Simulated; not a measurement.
In doubt: one-shot GW on d or f shells is unsure, so the values of those runs are not to be relied on.

A series of runs on Lu2CCl2 (layers cut from the bulk crystal).

The cell holds 5 atoms: 2 Cl, 2 Lu and 1 C. Cell: a = 3.531 Å, b = 3.531 Å, c = 35.200 Å, α = 90.0°, β = 90.0°, γ = 120.0°. It derives from Lu2CCl2. Vacuum lies along c.

```xyz
5
Lattice="3.5308 0.0000 0.0000 -1.7654 3.0578 0.0000 0.0000 0.0000 35.2000" Properties=species:S:1:pos:R:3
Cl   -0.3026    2.2132   14.6006
Lu    3.2283    0.1747   16.3172
C     1.4629    1.1939   17.6000
Lu   -0.3026    2.2132   18.8828
Cl    3.2283    0.1747   20.5994
```

The structure was relaxed with PBEsol-D3(BJ). The runs that relaxed it are not among those shown. Spin-orbit coupling is left out unless a run names it. PAW set soft_2, made with PBE.

G0W0 on PBEsol, 6×6×1 mesh, default PAW files, bands and screening cutoff raised together. Program: an electronic-structure code.

```csv
run,1000 / bands,G0W0 gap (eV)
"864 bands, 97.5 eV",1.157,1.583
"486 bands, 65 eV",2.058,1.541
"108 bands, 19.5 eV",9.259,1.532
```

Question: Fit the values against 1000 / bands by a straight line and predict the withheld run, 244 bands, 39 eV (1000 / bands = 4.098). How good is the prediction?

Least squares: the means are x = 4.158 and y = 1.552 eV; Σ(x − x̄)(y − ȳ) = -0.1706 and Σ(x − x̄)² = 39.44, so the slope is -0.004325.

G0W0: 1.570 −0.00433 x eV, with an r.m.s. residual of 0.016 eV. It predicts 1.552 eV; the run gave 1.481 eV, a miss of −0.071 eV, 70 % of the range of the series. The form is too simple for this series.

With all rows in place the slope between neighbours lies between -0.04691 and +0.009865, so the series is no line and its intercept is not to be trusted.

Limits: not at the basis limit; coarse mesh for a sheet; no spin-orbit coupling.

[Paths, hosts, dates, memory and timing lines, banners, echoed tables and standing remarks are left out of the program output.]

Measured cost of this study's runs, whether or not they are used above (G0W0, PBEsol, Lu2CCl2, 5 atoms, k-mesh 6×6×1, cutoff 420 eV, contour deformation), all on 4 threads of Arm Neoverse V2, shared host:

| empty bands | screening cutoff | wall time |
| --- | --- | --- |
| 452 | 65 eV | 4 min |
| 210 | 39 eV | 76 s |
| 74 | 19.5 eV | 33 s |
| 830 | 97.5 eV | 13 min |

[Logs are printed without paths, hosts, clocks, repeated set-up lines and the standing remarks that a program may print on its own settings, such as how far it seeks lower states.]

[Runs of the session that timed out or met a known fault of the program may be left out.]

[Cells called generated may have been cut or substituted from an entry of the Crystallography Open Database or the Materials Project.]

[Hosts, paths, dates, database ids (printed as entryN), source tags and the programs' standing remarks are cut or masked in the printed files.]
